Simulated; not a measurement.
# The GaAs/GaP superlattice along [001]: levels across the interface, part 3 of 3

Aim: core levels and layer-resolved states across the GaAs/GaP superlattice along [001].

DFT, LDA, plane-wave PAW, default files, scalar-relativistic.

So far, gap on the k-mesh (eV): step 3 (bands by layer) 0.982.

**4. An end member: GaAs**

System of this step: GaAs. The structure is tetragonal, space group I-4m2 (No. 119). Conventional cell: a = 3.926 Å, b = 3.926 Å, c = 5.642 Å, α = 90.00°, β = 90.00°, γ = 90.00°. Nearest to Ga lie 4 As at 2.42 Å. Nearest to As lie 4 Ga at 2.42 Å. Farther neighbours are not listed.

The pure end member fixes one end of the scale.

Contents of input.yaml:

```yaml
crystal:
  lattice:
    - [3.9259275598, 0.0, 0.0]
    - [0.0, 3.9259275598, 0.0]
    - [0.0, 0.0, 5.641968924]
  atoms:
    - { symbol: Ga, position: [0.0, 0.0, 0.0] }
    - { symbol: As, position: [0.5, 0.0, 0.25] }
    - { symbol: Ga, position: [0.5, 0.5, 0.5] }
    - { symbol: As, position: [0.0, 0.5, 0.75] }
kpoints:
  mp_grid: { grid: [8, 8, 6] }
scf:
  occupations: { method: fermi_dirac, width: 0.02 }
  n_extra_bands: 8
hamiltonian:
  xc: lda
  pseudopotentials: { kind: paw }
output:
  forces: true
  stress: true
  write_potential: true
  volumetric_format: []
  dos:
    projected: true
    de: 0.05
    e_range: [-30, 12]
    nscf_kmesh: { grid: [12, 12, 8] }
```

Launch:

```
$ dft run input.yaml --threads 3 --pin off --max-ram 8192MiB --backend cpu --events-out ev --progress --plain --runs-dir out
```

Numbers of over 12 decimals in the logs are rounded to 6 here.

What it wrote:

```text
[...]
Crystal: 4 atoms, lattice volume = 86.959 Å³
Basis set: ecut = 420 eV, 1715 PW (Γ)
Bands: 36, of which v1, the nominal top of the filled ones, is band 28 counted from 1 (27 counted from 0)
Symmetry: 16 space group operations
[...]
k-points: 60 of 384 (time reversal used)
[...]
SCF iter   1: F=—  HF=-16962.592153 eV  |F-HF|=—  |Δ(HF+E_count)|=         —  Δρ=5.14e-3  dr2=1.45e-2  ethr=1.77e-3  ⟨swp⟩=6.2  Hψ=7980  notcnv=0
[...]
SCF iter   7: F=-16962.585782 eV  HF=-16962.585782 eV  |F-HF|=6.37e-9  |Δ(HF+E_count)|=   6.31e-8  Δρ=2.74e-6  dr2=4.29e-9  ethr=1.79e-10  ⟨swp⟩=10.8  Hψ=13442  notcnv=0
SCF 1 converged in 7 iterations: F = -16962.585782 eV  dr2 = 4.29e-9
[...]
SCF converged after 7 iterations
Free energy (F): -16962.585782 eV
[...]
Internal energy: -16962.585782 eV  (E = F + TS)
E sigma→0 (E₀):  -16962.585782 eV
Fermi energy:    8.710539 eV
[...]
--- Stress (GPa, compression-positive) ---
        1.233593       0.000000      -0.000000
        0.000000       1.233593       0.000000
       -0.000000       0.000000       0.107664
  P = ⅓ Tr σ = 0.8583 GPa (8.583 kbar)
--- Band table (eV; the first three rows and the last of 60) ---
  k-point 0: bands = [... 24 lower, 5.6545, 8.3351, 8.4331, 8.4331, 8.9722, 9.7507, 10.0414, 12.0852, ... 4 higher]
  k-point 1: bands = [... 24 lower, 5.7723, 7.0756, 8.0800, 8.0800, 9.7414, 10.1990, 10.3393, 11.7547, ... 4 higher]
  k-point 2: bands = [... 24 lower, 6.1184, 6.1184, 7.3697, 7.3697, 9.9235, 10.9430, 10.9775, 11.5023, ... 4 higher]
  k-point 59: bands = [... 24 lower, 4.6621, 4.6621, 4.8563, 4.8563, 12.9593, 12.9593, 12.9899, 12.9899, ... 4 higher]
```

The job ended after 17 s (3 threads of Intel Xeon at 2.80GHz (Skylake/Cascade Lake), shared host; peak memory 0.53 GiB; 44 s of CPU time).

Numbers from this step:

| Item | Value |
| --- | --- |
| free energy | -16962.5858 eV |
| Fermi energy | 8.711 eV |
| symmetry operations | 16 |
| pressure | 0.8583 GPa |
| gap on the k-mesh | 0.5391 eV |
| share of occupied states in no projected shell | 0.0021 of the occupied states in the window |

Simulated valence spectra by photon energy, shown to 13 eV, since a deeper line would dwarf them at some energies; the 100 % can be that line's tail at the edge; this run's widths, added to any smearing of the DOS itself: Gaussian 0.35 eV, Lorentzian 0.05 eV plus 0.03 an eV of depth. Intensity against binding energy, zero at the valence-band maximum; values in % of the maximum within 13 eV:

```tsv
binding energy (eV)	21.2 eV	40.8 eV	600 eV	1486.7 eV	5950 eV
-1.0	0.657	1.80	1.91	1.14	0.461
-0.5	1.03	2.24	2.25	1.45	0.624
0.0	4.84	5.94	4.73	4.10	2.02
0.5	26.8	27.0	18.6	19.4	10.2
1.0	56.8	55.9	37.7	40.6	21.7
1.5	92.3	90.4	60.6	66.4	36.1
2.0	95.4	94.6	63.7	70.4	39.2
2.5	99.3	99.7	67.4	75.0	42.9
3.0	85.3	87.3	59.7	66.5	38.9
3.5	69.8	73.9	51.3	57.1	34.7
4.0	51.8	56.6	40.0	44.0	27.3
4.5	15.2	22.8	18.1	19.3	14.8
5.0	14.3	24.3	19.7	21.4	17.7
5.5	18.5	31.7	25.5	28.5	24.0
6.0	27.6	46.5	36.4	42.1	36.1
6.5	52.7	85.6	64.4	77.9	67.7
7.0	31.3	53.6	41.2	47.9	41.1
7.5	4.27	12.0	11.7	9.24	6.39
8.0	1.69	8.93	10.0	6.17	3.43
8.5	1.03	9.18	10.9	6.15	3.15
9.0	0.794	10.6	12.8	7.26	3.89
9.5	0.811	13.8	16.6	10.1	6.30
10.0	1.55	23.8	27.6	21.0	17.2
10.5	6.40	71.8	78.3	77.4	77.0
11.0	7.27	92.4	99.8	99.2	98.7
11.5	-	76.6	84.2	76.3	71.5
12.0	-	65.1	74.4	57.1	46.9
12.5	-	65.8	79.2	48.8	31.5
```

From the valence-band maximum. Table of planar mean, electrostatic potential by z:

```tsv
z (Å)	planar mean, electrostatic potential (eV)
0.00	-2.67
0.14	-2.66
0.28	-2.60
0.42	-2.60
0.56	-2.72
0.71	-2.73
0.85	-2.36
0.99	-1.75
1.13	-1.11
1.27	-0.604
1.55	-0.604
1.69	-1.11
1.83	-1.75
1.97	-2.36
2.12	-2.73
2.26	-2.72
2.40	-2.60
2.54	-2.60
2.68	-2.66
2.82	-2.67
2.96	-2.66
3.10	-2.60
3.24	-2.60
3.39	-2.72
3.53	-2.73
3.67	-2.36
3.81	-1.75
3.95	-1.11
4.23	-0.408
4.37	-0.604
4.51	-1.11
4.65	-1.75
4.80	-2.36
4.94	-2.73
5.08	-2.72
5.22	-2.60
5.36	-2.60
5.50	-2.66
```

The spectra weight each projected shell by its atomic cross section (Dirac–Hartree–Slater) and angular factor, for unpolarised light with the analyser at 54.7° from the beam. Broadening, on top of any smearing of the DOS itself: a Gaussian of 0.35 eV and a Lorentzian of 0.05 eV plus 0.03 times the binding energy (full widths), Fermi edge at 300 K. Curves are cut 10 eV under the photon energy, above any shell that the free atom's threshold puts out of reach, or at the lower edge of the window: 11.2 eV at 21.2 eV, 16.6 eV at 40.8 eV, 16.6 eV at 600 eV, 16.6 eV at 1486.7 eV and 16.6 eV at 5950 eV. Dipole terms alone, which is rough above 3 keV; no background, satellites or final-state effects.

How the area divides among the shells (%):

```tsv
shell	21.2 eV	40.8 eV	600 eV	1486.7 eV	5950 eV
Ga 4s	0.2	1.6	1.1	3.4	14.9
Ga 4p	11.7	1.4	0.9	2.1	3.7
Ga 3d	0.0	86.6	92.0	77.7	30.6
As 4s	0.1	2.6	2.2	7.0	31.6
As 4p	88.0	7.8	3.8	9.8	19.1
```

**5. An end member: GaP**

System of this step: GaP. Symmetry: I-4m2, No. 119, tetragonal system. The conventional cell has a = 3.926 Å, b = 3.926 Å, c = 5.238 Å, α = 90.00°, β = 90.00°, γ = 90.00°. Nearest to Ga lie 4 P at 2.36 Å. P has 4 Ga at 2.36 Å nearest. Farther neighbours are not listed.

The pure end member fixes one end of the scale.

input.yaml, the sections that differ from step 4:

```yaml
crystal:
  lattice:
    - [3.9259275598, 0.0, 0.0]
    - [0.0, 3.9259275598, 0.0]
    - [0.0, 0.0, 5.2375805924]
  atoms:
    - { symbol: Ga, position: [0.0, 0.0, 0.0] }
    - { symbol: P, position: [0.5, 0.0, 0.25] }
    - { symbol: Ga, position: [0.5, 0.5, 0.5] }
    - { symbol: P, position: [0.0, 0.5, 0.75] }
# kpoints, scf, hamiltonian, output: as in step 4
```

What it wrote:

```text
[...]
Crystal: 4 atoms, lattice volume = 80.726 Å³
Basis set: ecut = 420 eV, 1577 PW (Γ)
Bands: 26, of which v1, the nominal top of the filled ones, is band 18 counted from 1 (17 counted from 0)
Symmetry: 16 space group operations
[...]
k-points: 60 of 384 (time reversal used)
[...]
SCF iter   1: F=—  HF=-8867.488105 eV  |F-HF|=—  |Δ(HF+E_count)|=         —  Δρ=6.39e-3  dr2=3.37e-2  ethr=1.77e-3  ⟨swp⟩=7.0  Hψ=8149  notcnv=0
[...]
SCF iter   7: F=-8867.474849 eV  HF=-8867.474849 eV  |F-HF|=6.85e-9  |Δ(HF+E_count)|=   9.45e-8  Δρ=3.54e-6  dr2=6.87e-9  ethr=2.78e-10  ⟨swp⟩=14.4  Hψ=11270  notcnv=0
SCF 1 converged in 7 iterations: F = -8867.474849 eV  dr2 = 6.87e-9
[...]
SCF converged after 7 iterations
Free energy (F): -8867.474849 eV
[...]
Internal energy: -8867.474849 eV  (E = F + TS)
E sigma→0 (E₀):  -8867.474849 eV
Fermi energy:    7.517758 eV
[...]
--- Stress (GPa, compression-positive) ---
       -3.937368       0.000000      -0.000000
        0.000000      -3.937368      -0.000000
        0.000000      -0.000000       0.116775
  P = ⅓ Tr σ = -2.5860 GPa (-25.860 kbar)
--- Band table (eV; the first three rows and the last of 60) ---
  k-point 0: bands = [... 14 lower, 3.9018, 6.7757, 6.7757, 7.0765, 8.1206, 8.1893, 8.4866, 10.6004, ... 4 higher]
  k-point 1: bands = [... 14 lower, 4.0276, 6.1208, 6.4286, 6.4286, 7.9729, 8.7010, 9.3519, 10.2622, ... 4 higher]
  k-point 2: bands = [... 14 lower, 4.3963, 4.7314, 5.7075, 5.7075, 8.1370, 9.2860, 9.5757, 10.6112, ... 4 higher]
  k-point 59: bands = [... 14 lower, 3.2466, 3.2466, 3.3796, 3.3796, 11.8377, 11.8377, 12.0535, 12.0535, ... 4 higher]
```

Run time: 16 s. Hardware: 3 threads; peak memory 0.45 GiB; 40 s of CPU time.

Numbers from this step:

```
free energy                                    : -8867.4748 eV
Fermi energy                                   : 7.518 eV
pressure                                       : -2.586 GPa
gap on the k-mesh                              : 0.8964 eV
share of occupied states in no projected shell : 0.0026 of the occupied states in the window
```

The DOS has structure finer than the step of the table below, so its rows give means over 1 eV, whole bins alone (the curve runs from -16.5 to 5.62 eV). Peaks (eV: height): total -14.8: 85.5; P 3p -6.7: 2.06, -2.6: 2.14, 2.5: 0.941, 4.2: 1.07; Ga 4p -2.6: 1.01, 2.5: 1.02, 4.2: 2.28, 5.2: 1.54; P 3s -15.0: 1.05, -9.9: 1.47, -6.6: 0.217, 2.5: 0.459; Ga 4s -10.6: 0.384, -6.7: 1.98, 2.5: 0.813.

DOS against E, zero at the valence-band maximum; means over each step; values in states/eV/cell:

```tsv
E (eV)	total	P 3p	Ga 4p	P 3s	Ga 4s	Ga 3d
-15	20.0	0.0802	0.0269	0.110	0.00656	19.8
-14	0	0	0	0	0	0
-13	0.0442	6.8e-4	0.00337	0.0211	0.0185	2.3e-4
-12	0.639	0.0261	0.127	0.281	0.190	0.0110
-11	1.48	0.0654	0.362	0.714	0.292	0.0433
-10	1.83	0.0444	0.504	1.05	0.163	0.0652
-9	0.00280	1.1e-5	8.1e-4	0.00183	3.1e-5	1.1e-4
-8	0	0	0	0	0	0
-7	1.47	0.638	0.128	0.0630	0.627	0.00456
-6	1.37	0.588	0.159	0.141	0.465	0.00836
-5	0.585	0.262	0.0708	0.0900	0.153	0.00536
-4	1.64	0.930	0.518	0.0688	0.104	0.00974
-3	2.66	1.63	0.823	0.0678	0.108	0.0151
-2	2.77	1.87	0.769	0.0387	0.0585	0.0198
-1	1.42	1.05	0.313	0.0121	0.0171	0.0133
0	0.0895	0.0739	0.0127	4.4e-4	4.8e-4	0.00108
1	0.109	0.0205	0.0406	0.0153	0.0211	3.5e-4
2	2.04	0.464	0.606	0.297	0.451	0.00534
3	2.39	0.669	0.650	0.266	0.481	0.00554
4	2.85	0.637	1.32	0.192	0.211	0.00440
5	2.75	0.656	1.24	0.0903	0.146	0.00394
```

Simulated valence spectra by photon energy, shown to 13 eV, since a deeper line would dwarf them at some energies; the 100 % can be that line's tail at the edge; this run's widths, added to any smearing of the DOS itself: Gaussian 0.45 eV, Lorentzian 0.05 eV plus 0.08 an eV of depth. The intensity by binding energy, zero at the valence-band maximum; values in % of the maximum within 13 eV:

```tsv
binding energy (eV)	21.2 eV	60 eV	1486.7 eV	5414.7 eV
-1	1.26	2.16	2.10	1.41
0	4.76	4.17	3.49	2.51
1	53.4	28.4	19.6	16.0
2	96.7	47.2	35.9	33.7
3	87.1	42.2	36.5	39.8
4	54.6	28.6	27.8	33.7
5	18.5	16.3	20.7	33.0
6	28.9	25.4	35.8	66.4
7	23.6	23.3	33.2	62.2
8	4.39	11.8	14.3	15.3
9	5.43	17.3	22.8	24.8
10	19.3	40.8	64.9	89.2
11	13.4	45.8	67.2	85.4
12	-	54.6	64.6	55.2
```

From the valence-band maximum. The planar mean, electrostatic potential by z:

```tsv
z (Å)	planar mean, electrostatic potential (eV)
0.00	-2.57
0.29	-2.58
0.44	-2.62
0.73	-3.48
1.02	-5.13
1.16	-5.78
1.45	-5.78
1.75	-4.28
1.89	-3.48
2.18	-2.62
2.47	-2.58
2.62	-2.57
2.91	-2.58
3.20	-2.89
3.35	-3.48
3.64	-5.13
3.93	-6.01
4.07	-5.78
4.36	-4.28
4.66	-2.89
4.80	-2.62
5.09	-2.58
```

Recipe: projected DOS times atomic cross section and asymmetry factor (unpolarised light, 60° from the beam), occupied states only, Fermi edge at 300 K, a Lorentzian width of 0.05 eV growing by 0.08 eV per eV of binding energy, and a resolution of 0.45 eV. Curves are cut 10 eV under the photon energy, above any shell that the free atom's threshold puts out of reach, or at the lower edge of the window: 11.2 eV at 21.2 eV, 16.5 eV at 60 eV, 16.5 eV at 1486.7 eV and 16.5 eV at 5414.7 eV. Matrix elements of the solid and inelastic losses aren't modelled, nor non-dipole terms, which matter above 3 keV.

How the area divides among the shells (%):

```tsv
shell	21.2 eV	60 eV	1486.7 eV	5414.7 eV
Ga 4s	0.4	0.9	3.9	21.7
Ga 4p	29.8	0.3	2.4	5.8
Ga 3d	0.0	88.0	84.3	49.3
P 3s	3.7	3.1	6.0	19.9
P 3p	66.1	7.7	3.3	3.3
```

**6. Outcome**

* valence top of GaP above that of GaAs: -0.20 eV (mean potential over one period in the middle of each side, tied to the strained bulks)
* gaps of the strained bulks: GaAs 0.54 eV, GaP 0.90 eV

The valence top of GaP above that of GaAs comes to -0.20 eV. Step by step: the mean potential in the middle of the GaAs side and of the GaP side, each less its bulk's mean potential counted from that bulk's valence top, puts the two valence tops at +0.15 and -0.05 eV on the superlattice's scale. A full set of core levels wasn't obtained in this session. At 21.2 eV the valence spectrum has its highest listed peaks within 10.8 eV at 1.3 eV (As 4p), 1.9 eV (As 4p), 2.4 eV (As 4p) and 6.6 eV (As 4p). At 1486.7 eV the valence spectrum has its highest listed peaks within 13 eV at 1.9 eV (As 4p), 2.6 eV (mixed, As 4p leading), 3.6 eV (mixed, As 4p leading), 6.6 eV (Ga 4s) and 10.7 eV (mixed, As 4s leading), and the deeper Ga 3d line at 14.9 eV is higher still (without the spin–orbit splitting that a measurement shows). The shell named is the one with most of the intensity, cross sections included, not always the one with most states there. In the main run, from 1486.7 eV towards hard X-rays the As 4s share grows by 18 points, as its cross section falls more slowly with photon energy than those of the shells it gains on. Semilocal functionals put filled localised shells such as Ga 3d too near the top of the filled states. The offset carries the semilocal error of both valence tops and lacks spin–orbit coupling, and each side is only a few planes thick. Semilocal gaps are too small as a rule.

[Logs are printed without paths, hosts, clocks, repeated set-up lines and the standing remarks that a program may print on its own settings, such as how far it seeks lower states.]

[Hosts, paths, dates, database ids (printed as entryN), source tags and the programs' standing remarks are cut or masked in the printed files.]

[Maps of the electrostatic potential energy from the program leave out the sawtooth potential of an applied field or a dipole correction, so their vacuum need not be flat; work functions include it.]
